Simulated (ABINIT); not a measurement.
# BaTe (Fm-3m): G0W0 with ABINIT, start to end, part 2 of 3

How does a plane-wave GW calculation on BaTe (Fm-3m) run from the first input to the gap?

ABINIT 10.8.3.22 (patched build); PBE and many-body steps on it, plane waves. Known limits of the many-body steps: not at the basis limit; exchange with frozen shells missing; no spin-orbit coupling; coarse k mesh.

So far. Step 2 (Ground state): The gap is indirect, with the least direct gap 0.37 eV higher.

The database entry behind the starting cell differs from later determinations by our own check (about 0.2 % short), so it need not match the best structure at ambient conditions.

### Step 3. Bands along the symmetry lines

Level of this step: DFT, PBE, plane waves, norm-conserving pseudopotentials (ABINIT).

The cheap functional maps the bands first; the places of the edges decide which points the dearer methods must see.

run.abi reads:

```
acell 3*1.0 Angstrom
rprim 
  -0.000000000000 3.493000000000 3.493000000000
  3.493000000000 -0.000000000000 3.493000000000
  3.493000000000 3.493000000000 -0.000000000000
ntypat 2
znucl 56 52
natom 2
typat 1 2
xred 
  0.000000000000 0.000000000000 0.000000000000
  0.500000000000 0.500000000000 0.500000000000
pp_dirpath "pseudos"
pseudos "Ba.upf, Te.upf"
ecut 34
iscf -2
irdden 1
kptopt 0
nkpt 50
kpt 
  0.00000000 0.00000000 0.00000000
  0.06250000 0.00000000 0.06250000
  0.12500000 0.00000000 0.12500000
  0.18750000 0.00000000 0.18750000
  0.25000000 0.00000000 0.25000000
  0.31250000 0.00000000 0.31250000
  0.37500000 0.00000000 0.37500000
  0.43750000 0.00000000 0.43750000
  0.50000000 0.00000000 0.50000000
  0.51562500 0.03125000 0.51562500
  0.53125000 0.06250000 0.53125000
  0.54687500 0.09375000 0.54687500
  0.56250000 0.12500000 0.56250000
  0.57812500 0.15625000 0.57812500
  0.59375000 0.18750000 0.59375000
  0.60937500 0.21875000 0.60937500
  0.62500000 0.25000000 0.62500000
  0.37500000 0.37500000 0.75000000
  0.32812500 0.32812500 0.65625000
  0.28125000 0.28125000 0.56250000
  0.23437500 0.23437500 0.46875000
  0.18750000 0.18750000 0.37500000
  0.14062500 0.14062500 0.28125000
  0.09375000 0.09375000 0.18750000
  0.04687500 0.04687500 0.09375000
  0.00000000 0.00000000 0.00000000
  0.06250000 0.06250000 0.06250000
  0.12500000 0.12500000 0.12500000
  0.18750000 0.18750000 0.18750000
  0.25000000 0.25000000 0.25000000
  0.31250000 0.31250000 0.31250000
  0.37500000 0.37500000 0.37500000
  0.43750000 0.43750000 0.43750000
  0.50000000 0.50000000 0.50000000
  0.50000000 0.46875000 0.53125000
  0.50000000 0.43750000 0.56250000
  0.50000000 0.40625000 0.59375000
  0.50000000 0.37500000 0.62500000
  0.50000000 0.34375000 0.65625000
  0.50000000 0.31250000 0.68750000
  0.50000000 0.28125000 0.71875000
  0.50000000 0.25000000 0.75000000
  0.50000000 0.21875000 0.71875000
  0.50000000 0.18750000 0.68750000
  0.50000000 0.15625000 0.65625000
  0.50000000 0.12500000 0.62500000
  0.50000000 0.09375000 0.59375000
  0.50000000 0.06250000 0.56250000
  0.50000000 0.03125000 0.53125000
  0.50000000 0.00000000 0.50000000
istwfk *1
nband 20
nbdbuf 2
tolwfr 1e-08
nstep 40
prtwf 0
prtvol 0
indata_prefix "in"
outdata_prefix "out"
tmpdata_prefix "tmp"
```

The run is started by

```bash
> abinit run.abi > log
```

Numbers of over 12 decimals in the logs are rounded to 6 here.

What it wrote:

```text
.Version 10.8.3.22 of ABINIT. v10.8.2 released Aug 2026.

 Symmetries : space group Fm -3 m (#225); Bravais cF (face-center cubic)
[... echo of the input left out ...]
== DATASET  1 ==================================================================
-   mpi_nproc: 1, omp_nthreads: -1 (-1 if OMP is not activated)

--- !DatasetInfo
iteration_state: {dtset: 1, }
dimensions: {natom: 2, nkpt: 50, mband: 20, nsppol: 1, nspinor: 1, nspden: 1, mpw: 5577, }
cutoff_energies: {ecut:  34.0, pawecutdg:  -1.0, }
electrons: {nelect:   2.60000000E+01, charge:   0.00000000E+00, occopt:   1.00000000E+00, tsmear:   1.00000000E-02, }

 Real(R)+Recip(G) space primitive vectors, cartesian coordinates (Bohr,Bohr^-1):
 R(1)=  0.0000000  6.6008134  6.6008134  G(1)= -0.0757482  0.0757482  0.0757482
 R(2)=  6.6008134  0.0000000  6.6008134  G(2)=  0.0757482 -0.0757482  0.0757482
 R(3)=  6.6008134  6.6008134  0.0000000  G(3)=  0.0757482  0.0757482 -0.0757482
 Unit cell volume ucvol=  5.7520461E+02 bohr^3
 Angles (23,13,12)=  6.00000000E+01  6.00000000E+01  6.00000000E+01 degrees

 getcut: wavevector=  0.0000  0.0000  0.0000  ngfft=  50  50  50
         ecut(hartree)=     34.000   => boxcut(ratio)=   2.04139

--- Pseudopotential description ------------------------------------------------
- Ba Generated using ONCVPSP code by D. R. Hamann
- 56.00000  10.00000  171031                  znucl, zion, pspdat
12 -101130 2 -1 1958                          pspcod,pspxc,lmax,lloc,mmax
     nproj     2     2     2
  pspatm : epsatm=   26.75150155
         --- l  ekb(1:nproj) -->
             0    6.667868    0.674319
             1    5.008801    0.408242
             2    2.532546    0.415477
 pspatm: atomic psp has been read  and splines computed

- Te Generated using ONCVPSP code by D. R. Hamann
- 52.00000  16.00000  171031                  znucl, zion, pspdat
12 -101130 2 -1 1294                          pspcod,pspxc,lmax,lloc,mmax
     nproj     2     2     2
  pspatm : epsatm=   36.72599971
         --- l  ekb(1:nproj) -->
[...]
pspatm: atomic psp has been read  and splines computed

--------------------------------------------------------------------------------

================================================================================
 prteigrs : about to open file out_EIG
 Non-SCF case, kpt    1 (  0.00000  0.00000  0.00000), residuals and eigenvalues=
  3.96E-09  7.97E-09  1.48E-09  3.41E-09  4.86E-09  4.54E-09  1.46E-09  2.38E-09
  6.41E-09  4.34E-09  1.95E-09  2.41E-09  6.20E-09  3.30E-09  1.51E-09  3.07E-09
  5.67E-09  7.02E-09  3.94E-09  1.03E-08
 -1.1524E+00 -1.1524E+00 -1.1520E+00 -1.1520E+00 -1.1520E+00 -8.5830E-01
 -3.1210E-01 -3.1210E-01 -3.1210E-01 -2.1706E-01  1.3362E-01  1.3362E-01
  1.3362E-01  2.4209E-01  2.4232E-01  2.4232E-01  2.4232E-01  2.6525E-01
  2.6525E-01  3.8839E-01
 Non-SCF case, kpt    2 (  0.06250  0.00000  0.06250), residuals and eigenvalues=
[...]
2.7689E-01  3.9466E-01
 Non-SCF case, kpt    3 (  0.12500  0.00000  0.12500), residuals and eigenvalues=
[...]
8.11E-09  7.11E-09  7.81E-09  1.90E-07
[...]
3.1111E-01  4.1186E-01
[...]
Non-SCF case, kpt   49 (  0.50000  0.03125  0.53125), residuals and eigenvalues=
[...]
3.4671E-01  4.2039E-01
 Non-SCF case, kpt   50 (  0.50000  0.00000  0.50000), residuals and eigenvalues=
[...]
-3.1995E-01 -3.1525E-01 -3.1525E-01 -2.0948E-01  9.2700E-02  1.1990E-01
  1.1990E-01  1.9024E-01  2.9817E-01  3.0622E-01  3.4136E-01  3.4669E-01
  3.4669E-01  4.2030E-01

--- !ResultsGS
iteration_state: {dtset: 1, }
comment   : Summary of ground state results
lattice_vectors:
- [ -0.0000000,   6.6008134,   6.6008134, ]
- [  6.6008134,  -0.0000000,   6.6008134, ]
- [  6.6008134,   6.6008134,  -0.0000000, ]
lattice_lengths: [   9.33496,    9.33496,    9.33496, ]
lattice_angles: [ 60.000,  60.000,  60.000, ] # degrees, (23, 13, 12)
lattice_volume:   5.7520461E+02
convergence: {deltae:  0.000E+00, res2:  0.000E+00, residm:  9.937E-09, diffor:  0.000E+00, }
etotal    :  -1.33080750E+02
entropy   :   0.00000000E+00
fermie    :   1.33616166E-01
cartesian_stress_tensor: null
pressure_GPa: null
xred      :
- [  0.0000E+00,   0.0000E+00,   0.0000E+00, Ba]
- [  5.0000E-01,   5.0000E-01,   5.0000E-01, Te]
cartesian_forces: null
force_length_stats: {min: null, max: null, mean: null, }

 Integrated electronic density in atomic spheres:
 ------------------------------------------------
 Atom  Sphere_radius  Integrated_density
[...]
================================================================================

 ----iterations are completed or convergence reached----

 Mean square residual over all n,k,spin=   43.616E-10; max=  99.367E-10
 reduced coordinates (array xred) for    2 atoms
       0.000000000000      0.000000000000      0.000000000000
       0.500000000000      0.500000000000      0.500000000000

 cartesian coordinates (angstrom) at end:
[...]
length scales=  1.889726125908  1.889726125908  1.889726125908 bohr
              =  1.000000000000  1.000000000000  1.000000000000 angstroms
 prteigrs : about to open file out_EIG
 Eigenvalues (hartree) for nkpt=  50  k points:
 kpt#   1, nband= 20, wtk=  1.00000, kpt=  0.0000  0.0000  0.0000 (reduced coord)
[...]
kpt#   2, nband= 20, wtk=  1.00000, kpt=  0.0625  0.0000  0.0625 (reduced coord)
[...]
kpt#   3, nband= 20, wtk=  1.00000, kpt=  0.1250  0.0000  0.1250 (reduced coord)
[...]
kpt#  49, nband= 20, wtk=  1.00000, kpt=  0.5000  0.0313  0.5313 (reduced coord)
[...]
0.34087    0.34484    0.34671    0.42039
 kpt#  50, nband= 20, wtk=  1.00000, kpt=  0.5000  0.0000  0.5000 (reduced coord)
  -1.15238   -1.15236   -1.15201   -1.15200   -1.15200   -0.85761   -0.31995   -0.31525
  -0.31525   -0.20948    0.09270    0.11990    0.11990    0.19024    0.29817    0.30622
   0.34136    0.34669    0.34669    0.42030

== END DATASET(S) ==============================================================
================================================================================

 -outvars: echo values of variables after computation  --------
            nband          20
             nkpt          50
          spgroup         225
 [... the other variables as echoed above ...]

 Calculation completed.
```

This step gave:

```
gap                        : 1.541 eV
k of the valence top       : 0, 0, 0
k of the conduction bottom : 0.5, 0, 0.5
least direct gap           : 1.914 eV
```

The gap is 1.541 eV, as in the run before at this level.

Electronic bands along the path, in eV, zero at the top of the highest filled band:

| point | band 10 | band 11 | band 12 | band 13 | band 14 | band 15 | band 16 | band 17 |
| --- | --- | --- | --- | --- | --- | --- | --- | --- |
| Γ | -9.54 | 0.00 | 0.00 | 0.00 | 2.95 | 2.96 | 2.96 | 2.96 |
| halfway | -9.22 | -1.51 | -0.30 | -0.30 | 2.10 | 3.81 | 3.97 | 4.60 |
| X | -9.34 | -1.11 | -0.37 | -0.37 | 1.54 | 4.48 | 4.70 | 5.65 |
| halfway | -9.28 | -1.10 | -0.69 | -0.50 | 1.86 | 4.80 | 5.08 | 5.55 |
| U | -9.14 | -1.26 | -1.04 | -0.76 | 2.59 | 5.04 | 5.22 | 5.24 |
| jump to K | -9.14 | -1.26 | -1.04 | -0.76 | 2.59 | 5.04 | 5.22 | 5.24 |
| halfway | -9.08 | -1.61 | -0.91 | -0.53 | 3.37 | 3.63 | 3.94 | 4.58 |
| Γ | -9.54 | 0.00 | 0.00 | 0.00 | 2.95 | 2.96 | 2.96 | 2.96 |
| halfway | -9.16 | -1.36 | -0.66 | -0.66 | 3.14 | 3.68 | 3.68 | 4.88 |
| L | -8.80 | -2.23 | -1.12 | -1.12 | 4.20 | 4.81 | 4.95 | 4.95 |
| halfway | -8.96 | -1.81 | -1.02 | -0.99 | 3.72 | 4.00 | 5.27 | 5.52 |
| W | -9.13 | -1.27 | -0.93 | -0.93 | 3.54 | 3.54 | 4.87 | 5.19 |
| halfway | -9.23 | -1.08 | -0.87 | -0.62 | 2.17 | 4.67 | 5.05 | 5.45 |
| X | -9.34 | -1.11 | -0.37 | -0.37 | 1.54 | 4.48 | 4.70 | 5.65 |

The electronic bands as a text plot (rows in eV, shown from -8.0 to 3.6 only):

```
    3.3 |+++++             +    +++++++++++++++         ++++
    2.9 |++++                      +++++++++                +
    2.4 |    +           ++                                  +
    1.9 |     +++++    ++                                     ++
    1.4 |          ++++                                         +
    0.9 |
    0.4 |
    0.0 |*****                     ********
   -0.5 |     ************    *******    ****                ****
   -1.0 |  **      ****************        * ********************
   -1.5 |    ******       **    *           ***        ****
   -2.0 |                   ****               ** *****
   -2.5 |                                        *
   -2.9 |
   -3.4 |
   -3.9 |
   -4.4 |
   -4.9 |
   -5.3 |
   -5.8 |
   -6.3 |
   -6.8 |
   -7.3 |
   -7.8 |
         Γ           X  U|K            Γ         L        W     X
```

### Step 4. Empty states on the mesh, 2×2×2 mesh, 58 bands

The sums over transitions need many empty states on a uniform mesh; this step solves for them.

run.abi reads:

```
acell 3*1.0 Angstrom
rprim 
  -0.000000000000 3.493000000000 3.493000000000
  3.493000000000 -0.000000000000 3.493000000000
  3.493000000000 3.493000000000 -0.000000000000
ntypat 2
znucl 56 52
natom 2
typat 1 2
xred 
  0.000000000000 0.000000000000 0.000000000000
  0.500000000000 0.500000000000 0.500000000000
pp_dirpath "pseudos"
pseudos "Ba.upf, Te.upf"
ecut 34
ngkpt 2 2 2
nshiftk 1
shiftk 0 0 0
kptopt 1
chksymbreak 0
iscf -2
irdden 1
istwfk *1
nband 58
nbdbuf 4
tolwfr 1e-09
nstep 60
prtvol 0
indata_prefix "in"
outdata_prefix "out"
tmpdata_prefix "tmp"
```

The run is started by

```bash
> abinit run.abi > log
```

What it wrote:

```text
.Version 10.8.3.22 of ABINIT. v10.8.2 released Aug 2026.

 Symmetries : space group Fm -3 m (#225); Bravais cF (face-center cubic)
[... echo of the input left out ...]
== DATASET  1 ==================================================================
-   mpi_nproc: 1, omp_nthreads: -1 (-1 if OMP is not activated)

--- !DatasetInfo
iteration_state: {dtset: 1, }
dimensions: {natom: 2, nkpt: 3, mband: 58, nsppol: 1, nspinor: 1, nspden: 1, mpw: 5577, }
cutoff_energies: {ecut:  34.0, pawecutdg:  -1.0, }
electrons: {nelect:   2.60000000E+01, charge:   0.00000000E+00, occopt:   1.00000000E+00, tsmear:   1.00000000E-02, }

 Real(R)+Recip(G) space primitive vectors, cartesian coordinates (Bohr,Bohr^-1):
 R(1)=  0.0000000  6.6008134  6.6008134  G(1)= -0.0757482  0.0757482  0.0757482
 R(2)=  6.6008134  0.0000000  6.6008134  G(2)=  0.0757482 -0.0757482  0.0757482
 R(3)=  6.6008134  6.6008134  0.0000000  G(3)=  0.0757482  0.0757482 -0.0757482
 Unit cell volume ucvol=  5.7520461E+02 bohr^3
 Angles (23,13,12)=  6.00000000E+01  6.00000000E+01  6.00000000E+01 degrees

 getcut: wavevector=  0.0000  0.0000  0.0000  ngfft=  50  50  50
         ecut(hartree)=     34.000   => boxcut(ratio)=   2.04139

--- Pseudopotential description ------------------------------------------------
- Ba Generated using ONCVPSP code by D. R. Hamann
- 56.00000  10.00000  171031                  znucl, zion, pspdat
12 -101130 2 -1 1958                          pspcod,pspxc,lmax,lloc,mmax
     nproj     2     2     2
  pspatm : epsatm=   26.75150155
         --- l  ekb(1:nproj) -->
             0    6.667868    0.674319
             1    5.008801    0.408242
             2    2.532546    0.415477
 pspatm: atomic psp has been read  and splines computed

- Te Generated using ONCVPSP code by D. R. Hamann
- 52.00000  16.00000  171031                  znucl, zion, pspdat
12 -101130 2 -1 1294                          pspcod,pspxc,lmax,lloc,mmax
     nproj     2     2     2
  pspatm : epsatm=   36.72599971
         --- l  ekb(1:nproj) -->
[...]
pspatm: atomic psp has been read  and splines computed

--------------------------------------------------------------------------------

================================================================================
 prteigrs : about to open file out_EIG
 Non-SCF case, kpt    1 (  0.00000  0.00000  0.00000), residuals and eigenvalues=
  5.63E-10  7.04E-10  1.39E-10  2.29E-10  6.37E-10  4.79E-10  1.96E-10  2.63E-10
  7.86E-10  3.26E-10  1.88E-10  3.96E-10  8.08E-10  3.02E-10  1.48E-10  3.26E-10
  9.26E-10  4.75E-10  9.94E-10  6.39E-10  2.53E-10  3.57E-10  8.33E-10  3.11E-10
[...]
1.17E-09  8.99E-09
 -1.1524E+00 -1.1524E+00 -1.1520E+00 -1.1520E+00 -1.1520E+00 -8.5830E-01
 -3.1210E-01 -3.1210E-01 -3.1210E-01 -2.1706E-01  1.3362E-01  1.3362E-01
  1.3362E-01  2.4209E-01  2.4232E-01  2.4232E-01  2.4232E-01  2.6525E-01
[...]
1.0002E+00  1.0002E+00  1.0206E+00  1.0206E+00  1.0206E+00  1.1084E+00
  1.1399E+00  1.1462E+00  1.1462E+00  1.1462E+00  1.2169E+00  1.2169E+00
  1.2169E+00  1.2212E+00  1.2212E+00  1.2212E+00
 prteigrs : prtvol=0 or 1, do not print more k-points.

--- !ResultsGS
iteration_state: {dtset: 1, }
comment   : Summary of ground state results
lattice_vectors:
- [ -0.0000000,   6.6008134,   6.6008134, ]
- [  6.6008134,  -0.0000000,   6.6008134, ]
- [  6.6008134,   6.6008134,  -0.0000000, ]
lattice_lengths: [   9.33496,    9.33496,    9.33496, ]
lattice_angles: [ 60.000,  60.000,  60.000, ] # degrees, (23, 13, 12)
lattice_volume:   5.7520461E+02
convergence: {deltae:  0.000E+00, res2:  0.000E+00, residm:  9.995E-10, diffor:  0.000E+00, }
etotal    :  -1.33080750E+02
entropy   :   0.00000000E+00
fermie    :   1.33616166E-01
cartesian_stress_tensor: null
pressure_GPa: null
xred      :
- [  0.0000E+00,   0.0000E+00,   0.0000E+00, Ba]
- [  5.0000E-01,   5.0000E-01,   5.0000E-01, Te]
cartesian_forces: null
force_length_stats: {min: null, max: null, mean: null, }

 Integrated electronic density in atomic spheres:
 ------------------------------------------------
 Atom  Sphere_radius  Integrated_density
[...]
================================================================================

 ----iterations are completed or convergence reached----

 Mean square residual over all n,k,spin=   49.676E-11; max=  99.952E-11
 reduced coordinates (array xred) for    2 atoms
       0.000000000000      0.000000000000      0.000000000000
       0.500000000000      0.500000000000      0.500000000000

 cartesian coordinates (angstrom) at end:
    1      0.000000     0.000000     0.000000
    2      3.493000     3.493000     3.493000
 length scales=  1.889726125908  1.889726125908  1.889726125908 bohr
              =  1.000000000000  1.000000000000  1.000000000000 angstroms
 prteigrs : about to open file out_EIG
 Eigenvalues (hartree) for nkpt=   3  k points:
 kpt#   1, nband= 58, wtk=  0.12500, kpt=  0.0000  0.0000  0.0000 (reduced coord)
[...]
0.99575    1.00023    1.00023    1.00023    1.02058    1.02058    1.02058    1.10845
   1.13993    1.14615    1.14615    1.14615    1.21687    1.21687    1.21687    1.22117
   1.22117    1.22117
 prteigrs : prtvol=0 or 1, do not print more k-points.

== END DATASET(S) ==============================================================
================================================================================

 -outvars: echo values of variables after computation  --------
            nband          58
             nkpt           3
          spgroup         225
 [... the other variables as echoed above ...]

 Calculation completed.
```

Numbers from this step:

```
gap                                                           : 1.541 eV
k of the valence top                                          : 0, 0, 0
k of the conduction bottom                                    : 0.5, 0.5, 0
least direct gap                                              : 1.914 eV
k points computed                                             : 3
lowest point of the top converged band, above the valence top : 29.48 eV
```

On this mesh the gap is 1.541 eV.

### Step 5. Screening, 2×2×2 mesh, 54 bands, screening to 98 eV

The RPA dielectric matrix is built and inverted for each q.

This step: RPA screening on PBE, plane waves, norm-conserving pseudopotentials.

Edit run.abi of step 4 so:

```diff
@@ -20,10 +20,11 @@
 chksymbreak 0
-iscf -2
-irdden 1
 istwfk *1
-nband 58
-nbdbuf 4
-tolwfr 1e-09
-nstep 60
-prtvol 0
+occopt 1
+irdwfk 1
+optdriver 3
+nband 54
+ecuteps 3.6
+inclvkb 2
+awtr 1
+symchi 1
 indata_prefix "in"
```

The run is started by

```bash
> abinit run.abi > log
```

What it wrote:

```text
.Version 10.8.3.22 of ABINIT. v10.8.2 released Aug 2026.

 Symmetries : space group Fm -3 m (#225); Bravais cF (face-center cubic)
[... echo of the input left out ...]
== DATASET  1 ==================================================================
-   mpi_nproc: 1, omp_nthreads: -1 (-1 if OMP is not activated)

--- !DatasetInfo
iteration_state: {dtset: 1, }
dimensions: {natom: 2, nkpt: 3, mband: 54, nsppol: 1, nspinor: 1, nspden: 1, mpw: 5577, }
cutoff_energies: {ecut:  34.0, pawecutdg:  -1.0, }
electrons: {nelect:   2.60000000E+01, charge:   0.00000000E+00, occopt:   1.00000000E+00, tsmear:   1.00000000E-02, }

 SCREENING: Calculation of the susceptibility and dielectric matrices

 Based on a program developped by R.W. Godby, V. Olevano, G. Onida, and L. Reining.
 Incorporated in ABINIT by V. Olevano, G.-M. Rignanese, and M. Torrent.
.Using double precision arithmetic ; gwpc =  8

[... cell and pseudopotentials left out ...]
--------------------------------------------------------------------------------

 ==== K-mesh for the wavefunctions ====
 Number of points in the irreducible wedge :     3
[... list of points left out ...]
 Together with 48 symmetry operations and time-reversal symmetry
 yields     8 points in the full Brillouin Zone.

 ==== Q-mesh for the screening function ====
 Number of points in the irreducible wedge :     3
[... list of points left out ...]
 Together with 48 symmetry operations and time-reversal symmetry
 yields     8 points in the full Brillouin Zone.

 setmesh: FFT mesh size selected  =    32x   32x   32
          total number of points  =        32768

 vcoul_init : cutoff-mode = AUXILIARY_FUNCTION
 q-points for optical limit:   1
     1)      0.000010    0.000020    0.000030

- screening: taking advantage of time-reversal symmetry
- Maximum band index for partially occupied states nbvw = 13
- Remaining bands to be divided among processors   nbcw = 41
- Number of bands treated by each node ~41

 Number of electrons calculated from density =   26.0000; Expected =   26.0000
 average of density, n =  0.045201
 r_s =    1.7415
 omega_plasma =   20.5084 [eV]

 calculating chi0 at frequencies [eV] :
  1    0.000000E+00    0.000000E+00
  2    0.000000E+00    2.050837E+01

--------------------------------------------------------------------------------
  q-point number  1        q = ( 0.000000, 0.000000, 0.000000) [r.l.u.]
--------------------------------------------------------------------------------
[... chi0 elements left out ...]
 For q-point:  0.000010 0.000020 0.000030
  dielectric constant =  11.4393
  dielectric constant without local fields =  13.8371

  Average fulfillment of the sum rule on Im[epsilon] for q-point    1 :     50.40  [%]
[... wings left out ...]
  q-point number  2        q = ( 0.500000, 0.000000, 0.000000) [r.l.u.]
--------------------------------------------------------------------------------
[... chi0 elements left out ...]
  Average fulfillment of the sum rule on Im[epsilon] for q-point    2 :     60.04  [%]

 [... 1 further q-points ...]
```

This step gave:

| Property | Result |
| --- | --- |
| ε∞ with local fields, on this mesh, along the program's q direction | 11.44 |
| the same without local fields | 13.84 |
| plasma frequency | 20.51 eV |
| plane waves in the screening matrix | 169 |

Local fields lower ε∞ by 17 %. On a Γ-centred mesh this coarse the value itself is usually too large, while a short band sum pulls it down.

[end of part 2 of 3]

[Paths, hosts, dates, memory and timing lines, banners, echoed tables and standing remarks are left out of the program output.]

[Logs are printed without paths, hosts, clocks, repeated set-up lines and the standing remarks that a program may print on its own settings, such as how far it seeks lower states.]

[Runs of the session that timed out or met a known fault of the program may be left out.]

[Hosts, paths, dates, database ids (printed as entryN), source tags and the programs' standing remarks are cut or masked in the printed files.]

[G0W0 gaps are taken among the corrected bands and points alone; a level outside them can change the order at an edge.]

[Where the unnamed code stands beside ABINIT at settings called matched, ABINIT's density can come from a denser mesh and the files from another edition; pairs whose starting gaps differed by over 0.03 eV were left out, so agreement reads better than it is.]
